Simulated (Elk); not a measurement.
# RbMnF3: moments or none

Aim: find out whether RbMnF3 carries moments when they start parallel, and what they gain.

Calculated with Elk 11.2.3 (patched build); PBE; all-electron APW+lo, Dirac cores, scalar-relativistic bands.

## (1) Set-up

The structure is cubic, space group Pm-3m (No. 221). Conventional cell: a = 4.232 Å, b = 4.232 Å, c = 4.232 Å, α = 90.00°, β = 90.00°, γ = 90.00°. Rb has 12 F at 2.99 Å nearest. Nearest to Mn lie 6 F at 2.12 Å. Nearest to F lie 2 Mn at 2.12 Å and 4 Rb at 2.99 Å. Farther neighbours and most contacts between anions are not listed.

The cell comes from a database of computed structures and need not be the stable phase.

## (2) Run 1 (ferro +)

The parallel start comes first: it fits the smallest cell, keeps the most symmetry and shows whether parallel moments form.

Moments are seeded by fields in the spheres (the last three columns under atoms), set against the wanted direction and reduced each loop.

elk.in reads:

```
tasks
  0

xctype
  20

rgkmax
  7.0

nempty
  14

swidth
  0.005

reducebf
  0.6

epsengy
  1e-05

maxscl
  100

lmaxi
  3

spinpol
  .true.

sppath
  './'

avec
  7.99821317471 0.00000000000 0.00000000000
  0.00000000000 7.99821317471 0.00000000000
  0.00000000000 0.00000000000 7.99821317471

atoms
  3
  'Rb.in'
  1
  0.0000000000 0.0000000000 0.0000000000   0.000000 0.000000 0.000000
  'Mn.in'
  1
  0.5000000000 0.5000000000 0.5000000000   0.000000 0.000000 -0.337500
  'F.in'
  3
  0.5000000000 0.0000000000 0.5000000000   0.000000 0.000000 0.000000
  0.5000000000 0.5000000000 0.0000000000   0.000000 0.000000 0.000000
  0.0000000000 0.5000000000 0.5000000000   0.000000 0.000000 0.000000

ngridk
  6 6 6
```

Run with:

```bash
$ OMP_NUM_THREADS=2 elk
```

Numbers of over 12 decimals in the logs are rounded to 6 here.

The program printed:

```text
┌─────────────────────────┐
│ Elk code version 11.2.3 │
└─────────────────────────┘

All units are atomic (Hartree, Bohr, etc.)

┌─────────────────────────────────────────────────┐
│ Ground-state run starting from atomic densities │
└─────────────────────────────────────────────────┘

Lattice vectors :
   7.998213175       0.000000000       0.000000000
   0.000000000       7.998213175       0.000000000
   0.000000000       0.000000000       7.998213175

Reciprocal lattice vectors :
  0.7855736237       0.000000000       0.000000000
   0.000000000      0.7855736237       0.000000000
   0.000000000       0.000000000      0.7855736237

Unit cell volume      :    511.6570062
Brillouin zone volume :   0.4847978440

Muffin-tin inner radius fraction :   0.1000000000E-01

Nuclei treated as point charges

Species : 1 (Rb)
 parameters loaded from : Rb.in
 name : rubidium
 nuclear charge    :   -37.00000000
 electronic charge :    37.00000000
 atomic mass :    155798.2686
 muffin-tin radius :    2.600000000
 number of radial points in muffin-tin :   1193
 inner part over the whole radius :   0.9947532429E-02
 number on inner part of muffin-tin    :    847
 approximate nuclear radius :   0.7999050501E-04
 number of mesh points to nuclear radius :    413
 atomic positions (lattice), magnetic fields (Cartesian) :
  1 :   0.00000000  0.00000000  0.00000000    0.00000000  0.00000000  0.00000000

Species : 2 (Mn)
 parameters loaded from : Mn.in
 name : manganese
 nuclear charge    :   -25.00000000
 electronic charge :    25.00000000
 atomic mass :    100145.9370
 muffin-tin radius :    2.154058139
 number of radial points in muffin-tin :    993
 inner part over the whole radius :   0.9960543179E-02
 number on inner part of muffin-tin    :    698
 approximate nuclear radius :   0.7074591925E-04
 number of mesh points to nuclear radius :    332
 atomic positions (lattice), magnetic fields (Cartesian) :
  1 :   0.50000000  0.50000000  0.50000000    0.00000000  0.00000000 -0.33750000

Species : 3 (F)
 parameters loaded from : F.in
 name : fluorine
 nuclear charge    :   -9.000000000
 electronic charge :    9.000000000
 atomic mass :    34631.97045
 muffin-tin radius :    1.795048449
 number of radial points in muffin-tin :    593
 inner part over the whole radius :   0.9785268453E-02
 number on inner part of muffin-tin    :    408
 approximate nuclear radius :   0.5278478738E-04
 number of mesh points to nuclear radius :    176
 atomic positions (lattice), magnetic fields (Cartesian) :
  1 :   0.50000000  0.00000000  0.50000000    0.00000000  0.00000000  0.00000000
  2 :   0.50000000  0.50000000  0.00000000    0.00000000  0.00000000  0.00000000
  3 :   0.00000000  0.50000000  0.50000000    0.00000000  0.00000000  0.00000000

Total number of atoms per unit cell :    5
Total muffin-tin volume :    188.1720469
 ratio of muffin-tin to unit cell volume :   0.3677699017

Spin treatment :
 spin-polarised
 global magnetic field (Cartesian) :    0.000000000       0.000000000       0.000000000
 collinear magnetisation in z-direction

Number of Bravais lattice symmetries :   48
Number of crystal symmetries         :   48
Crystal has inversion symmetry
Real symmetric eigensolver will be used

k-point grid :      6     6     6
k-point offset :    0.000000000       0.000000000       0.000000000
k-point set is reduced with full crystal symmetry group
Total number of k-points :       20

Muffin-tin radius times maximum |G+k| :    7.000000000
 using average radius
Maximum |G+k| for APW functions       :    3.451947685
Maximum (1/2)|G+k|²                   :    5.957971411
Maximum |G| for potential and density :    12.00000000
Constant for pseudocharge density :    8
 order of it for each species :   15  15  15
 order of it for pair densities of each species (exact exchange by exxq0 0: 15) :   15  11   6
Radial integration step length :    1

G-vector grid sizes :     32    32    32
Number of G-vectors :    14939

Maximum angular momentum used for
 APW functions            :    8
 outer part of muffin-tin :    6
 inner part of muffin-tin :    3

Total nuclear charge    :   -89.00000000
Total core charge       :    44.00000000
Total valence charge    :    45.00000000
Total excess charge     :    0.000000000
Total electronic charge :    89.00000000

Effective Wigner radius, rₛ :    1.111305430

Number of empty states         :     70
Total number of valence states :    186
Total number of core states    :     44

Third-order local-orbitals added for an l without core states : T
Total number of local-orbitals :     64

Exchange-correlation functional :     20     0     0
 Perdew-Burke-Ernzerhof, Phys. Rev. Lett. 77, 3865 (1996)
 gradient requirement :    1
 generalised gradient approximation (GGA)

Smearing type :    3
 Fermi-Dirac
Smearing width :   0.5000000000E-02
Effective electronic temperature (K) :    1578.875124

Mixing type :    3
 Broyden mixing, J. Phys. A: Math. Gen. 17, L317 (1984)

Kohn-Sham potential initialised from atomic data

┌──────────────────────────────┐
│ Self-consistent loop started │
└──────────────────────────────┘

┌─────────────────┐
│ Loop number : 1 │
└─────────────────┘

Energies :
 Fermi                       :     0.30695796592100E-01
 sum of occupied eigenvalues :     -2584.6148045042
 electron kinetic            :      4542.9928321083
 core electron kinetic       :      4306.5239228820
 Coulomb                     :     -8798.4829333864
 Coulomb potential           :     -6873.9895798264
 nuclear-nuclear             :     -588.07560592051
 electron-nuclear            :     -9560.5969556834
 Hartree                     :      1350.1896282175
 Madelung                    :     -5361.4881434733
 xc potential                :     -253.40429119807
 xc effective B-field        :    -0.376395
 external B-field            :      0.000000
 exchange                    :     -181.27676519869
 correlation                 :     -3.859702
 electron entropic           :    -0.30970921037376E-02
 total energy                :     -4440.6296657263
 (external B-field energy excluded from total)

Density of states at Fermi energy :    32.39684398
 (states/Hartree/unit cell)

Estimated indirect band gap :   0.6687889023E-02
 from k-point 19 to k-point 1
Estimated direct band gap   :   0.2121660409E-01
 at k-point 10

Charges :
 core                        :    44.00000000
 valence                     :    45.00000000
 interstitial                :    4.135188603
 muffin-tins (core leakage)
  species : 1 (Rb)
   atom 1                    :    35.31042483     (  0.9356417691E-04)
  species : 2 (Mn)
   atom 1                    :    22.98600675     ( -0.2184230183E-06)
  species : 3 (F)
[...]
species : 2 (Mn)
   atom 1                    :    4.295284692
  species : 3 (F)
   atom 1                    :   0.7047086505E-01
   atom 2                    :   0.7047086505E-01
   atom 3                    :   0.7047086505E-01
 total in muffin-tins        :    4.509586389
 total moment                :    4.802484762

┌─────────────────┐
│ Loop number : 2 │
└─────────────────┘

Energies :
 Fermi                       :     0.32111384753540E-01
 sum of occupied eigenvalues :     -2584.4923013631
 electron kinetic            :      4538.4419357456
 core electron kinetic       :      4304.4292202089
 Coulomb                     :     -8798.4049226659
 Coulomb potential           :     -6873.9478054089
 nuclear-nuclear             :     -588.07560592051
 electron-nuclear            :     -9560.4806182974
 Hartree                     :      1350.1513015520
 Madelung                    :     -5361.4310199614
 xc potential                :     -248.73949239393
 xc effective B-field        :    -0.377030
 external B-field            :      0.000000
 exchange                    :     -181.26467942508
 correlation                 :     -3.859669
 electron entropic           :    -0.30358909875241E-02
 total energy                :     -4445.0903714835
 (external B-field energy excluded from total)

Density of states at Fermi energy :    31.65987893
 (states/Hartree/unit cell)

Estimated indirect band gap :   0.6927660844E-02
 from k-point 19 to k-point 1
Estimated direct band gap   :   0.2153735333E-01
 at k-point 10

Charges :
 core                        :    44.00000000
 valence                     :    45.00000000
 interstitial                :    4.143558041
 muffin-tins (core leakage)
  species : 1 (Rb)
   atom 1                    :    35.31251202     (  0.9352053884E-04)
  species : 2 (Mn)
   atom 1                    :    22.98889814     ( -0.2184227679E-06)
  species : 3 (F)
   atom 1                    :    8.851677268     ( -0.2864497874E-06)
   atom 2                    :    8.851677268     ( -0.2864497874E-06)
   atom 3                    :    8.851677268     ( -0.2864497874E-06)
 total in muffin-tins        :    84.85644196
 total calculated charge     :    88.99960797
 total charge                :    89.00000000
 error                       :   0.3920252663E-03

Moments :
 interstitial                :   0.2928415800
 muffin-tins
  species : 1 (Rb)
   atom 1                    :   0.2860132313E-02
  species : 2 (Mn)
   atom 1                    :    4.299126755
  species : 3 (F)
   atom 1                    :   0.7090429247E-01
   atom 2                    :   0.7090429247E-01
   atom 3                    :   0.7090429247E-01
 total in muffin-tins        :    4.514699765
 total moment                :    4.807541345

RMS change in Kohn-Sham potential (target) :    2.931392368     (  0.1000000000E-05)
Absolute change in total energy (target)   :    4.460705757     (  0.1000000000E-04)

[... loops 3 to 15 left out ...]

┌──────────────────┐
│ Loop number : 16 │
└──────────────────┘

Energies :
 Fermi                       :     0.187422
 sum of occupied eigenvalues :     -2572.6636568351
 electron kinetic            :      4539.1092690982
 core electron kinetic       :      4305.9691794827
 Coulomb                     :     -8794.5108947119
 Coulomb potential           :     -6872.0570049489
 nuclear-nuclear             :     -588.07560592051
 electron-nuclear            :     -9554.3965852489
 Hartree                     :      1347.9612964575
 Madelung                    :     -5358.4823922374
 xc potential                :     -239.30913003499
 xc effective B-field        :    -0.406788
 external B-field            :      0.000000
 exchange                    :     -180.76015840914
 correlation                 :     -3.857647
 electron entropic           :    -0.41018873697629E-04
 total energy                :     -4440.0194715852
 (external B-field energy excluded from total)

Density of states at Fermi energy :   0.2031065320
 (states/Hartree/unit cell)

Estimated indirect band gap :   0.5753567732E-01
 from k-point 19 to k-point 1
Estimated direct band gap   :   0.7716102868E-01
 at k-point 10

Charges :
 core                        :    44.00000000
 valence                     :    45.00000000
 interstitial                :    4.463308519
 muffin-tins (core leakage)
  species : 1 (Rb)
   atom 1                    :    35.42565874     (  0.9314513949E-04)
  species : 2 (Mn)
   atom 1                    :    23.06752906     ( -0.2184210040E-06)
  species : 3 (F)
   atom 1                    :    8.681167891     ( -0.2864323112E-06)
   atom 2                    :    8.681167891     ( -0.2864323112E-06)
   atom 3                    :    8.681167891     ( -0.2864323112E-06)
 total in muffin-tins        :    84.53669148
 total calculated charge     :    88.99963005
 total charge                :    89.00000000
 error                       :   0.3699458580E-03

Moments :
 interstitial                :   0.2957213825
 muffin-tins
  species : 1 (Rb)
   atom 1                    :   0.1104203447E-02
  species : 2 (Mn)
   atom 1                    :    4.480063877
  species : 3 (F)
   atom 1                    :   0.7401430866E-01
   atom 2                    :   0.7401430866E-01
   atom 3                    :   0.7401430866E-01
 total in muffin-tins        :    4.703211006
 total moment                :    4.998932389

RMS change in Kohn-Sham potential (target) :   0.1565711229E-06 (  0.1000000000E-05)
Absolute change in total energy (target)   :   0.3197376827E-05 (  0.1000000000E-04)

Convergence targets achieved

┌──────────────────┐
│ Loop number : 17 │
└──────────────────┘

Energies :
 Fermi                       :     0.187422
 sum of occupied eigenvalues :     -2572.6636562870
 electron kinetic            :      4539.1092687809
 core electron kinetic       :      4305.9691801617
 Coulomb                     :     -8794.5108950576
 Coulomb potential           :     -6872.0570052003
 nuclear-nuclear             :     -588.07560592051
 electron-nuclear            :     -9554.3965856408
 Hartree                     :      1347.9612965037
 Madelung                    :     -5358.4823924574
 xc potential                :     -239.30913086534
 xc effective B-field        :    -0.406788
 external B-field            :      0.000000
 exchange                    :     -180.76015826110
 correlation                 :     -3.857647
 electron entropic           :    -0.41020778469449E-04
 total energy                :     -4440.0194721165
 (external B-field energy excluded from total)

Density of states at Fermi energy :   0.2031172106
 (states/Hartree/unit cell)

Estimated indirect band gap :   0.5753551907E-01
 from k-point 19 to k-point 1
Estimated direct band gap   :   0.7716048495E-01
 at k-point 10

Charges :
 core                        :    44.00000000
 valence                     :    45.00000000
 interstitial                :    4.463308579
 muffin-tins (core leakage)
  species : 1 (Rb)
   atom 1                    :    35.42565869     (  0.9314513435E-04)
  species : 2 (Mn)
   atom 1                    :    23.06752915     ( -0.2184211993E-06)
  species : 3 (F)
   atom 1                    :    8.681167859     ( -0.2864322357E-06)
   atom 2                    :    8.681167859     ( -0.2864322357E-06)
   atom 3                    :    8.681167859     ( -0.2864322357E-06)
 total in muffin-tins        :    84.53669142
 total calculated charge     :    88.99963005
 total charge                :    89.00000000
 error                       :   0.3699458825E-03

Moments :
 interstitial                :   0.2957214521
 muffin-tins
  species : 1 (Rb)
   atom 1                    :   0.1104201870E-02
  species : 2 (Mn)
   atom 1                    :    4.480062973
  species : 3 (F)
   atom 1                    :   0.7401456912E-01
   atom 2                    :   0.7401456912E-01
   atom 3                    :   0.7401456912E-01
 total in muffin-tins        :    4.703210882
 total moment                :    4.998932335

┌──────────────────────────────┐
│ Self-consistent loop stopped │
└──────────────────────────────┘

Wrote STATE.OUT
```

Wall time 13 min (2 threads of Intel Xeon Platinum 8488C (Sapphire Rapids), shared host); peak memory 0.26 GiB.

Spin moment in the muffin-tin sphere by atom:

| atom | spin moment in the muffin-tin sphere (μB) |
| --- | --- |
| Rb1 | 0.00 |
| Mn2 | 4.48 |
| F3 | 0.07 |
| F4 | 0.07 |
| F5 | 0.07 |

Read from the output:

* density of states at the Fermi level: 0.007464 states/eV/cell
* moment between the spheres: 0.2957 μB
* magnetization: 4.999 μB
* final state: ferromagnetic

After 17 cycles the largest moment stands at 4.48 μB.

(Continued in part 2 of 2.)

[Logs and program files are shortened in this print: banners, set-up blocks, solver, clock and traceback lines can be left out without a mark of their own.]

[Logs are printed without paths, hosts, clocks, repeated set-up lines and the standing remarks that a program may print on its own settings, such as how far it seeks lower states.]

[Hosts, paths, dates, database ids (printed as entryN), source tags and the programs' standing remarks are cut or masked in the printed files.]

[Where a cell is said to come from a database of computed structures, the database is the Materials Project.]
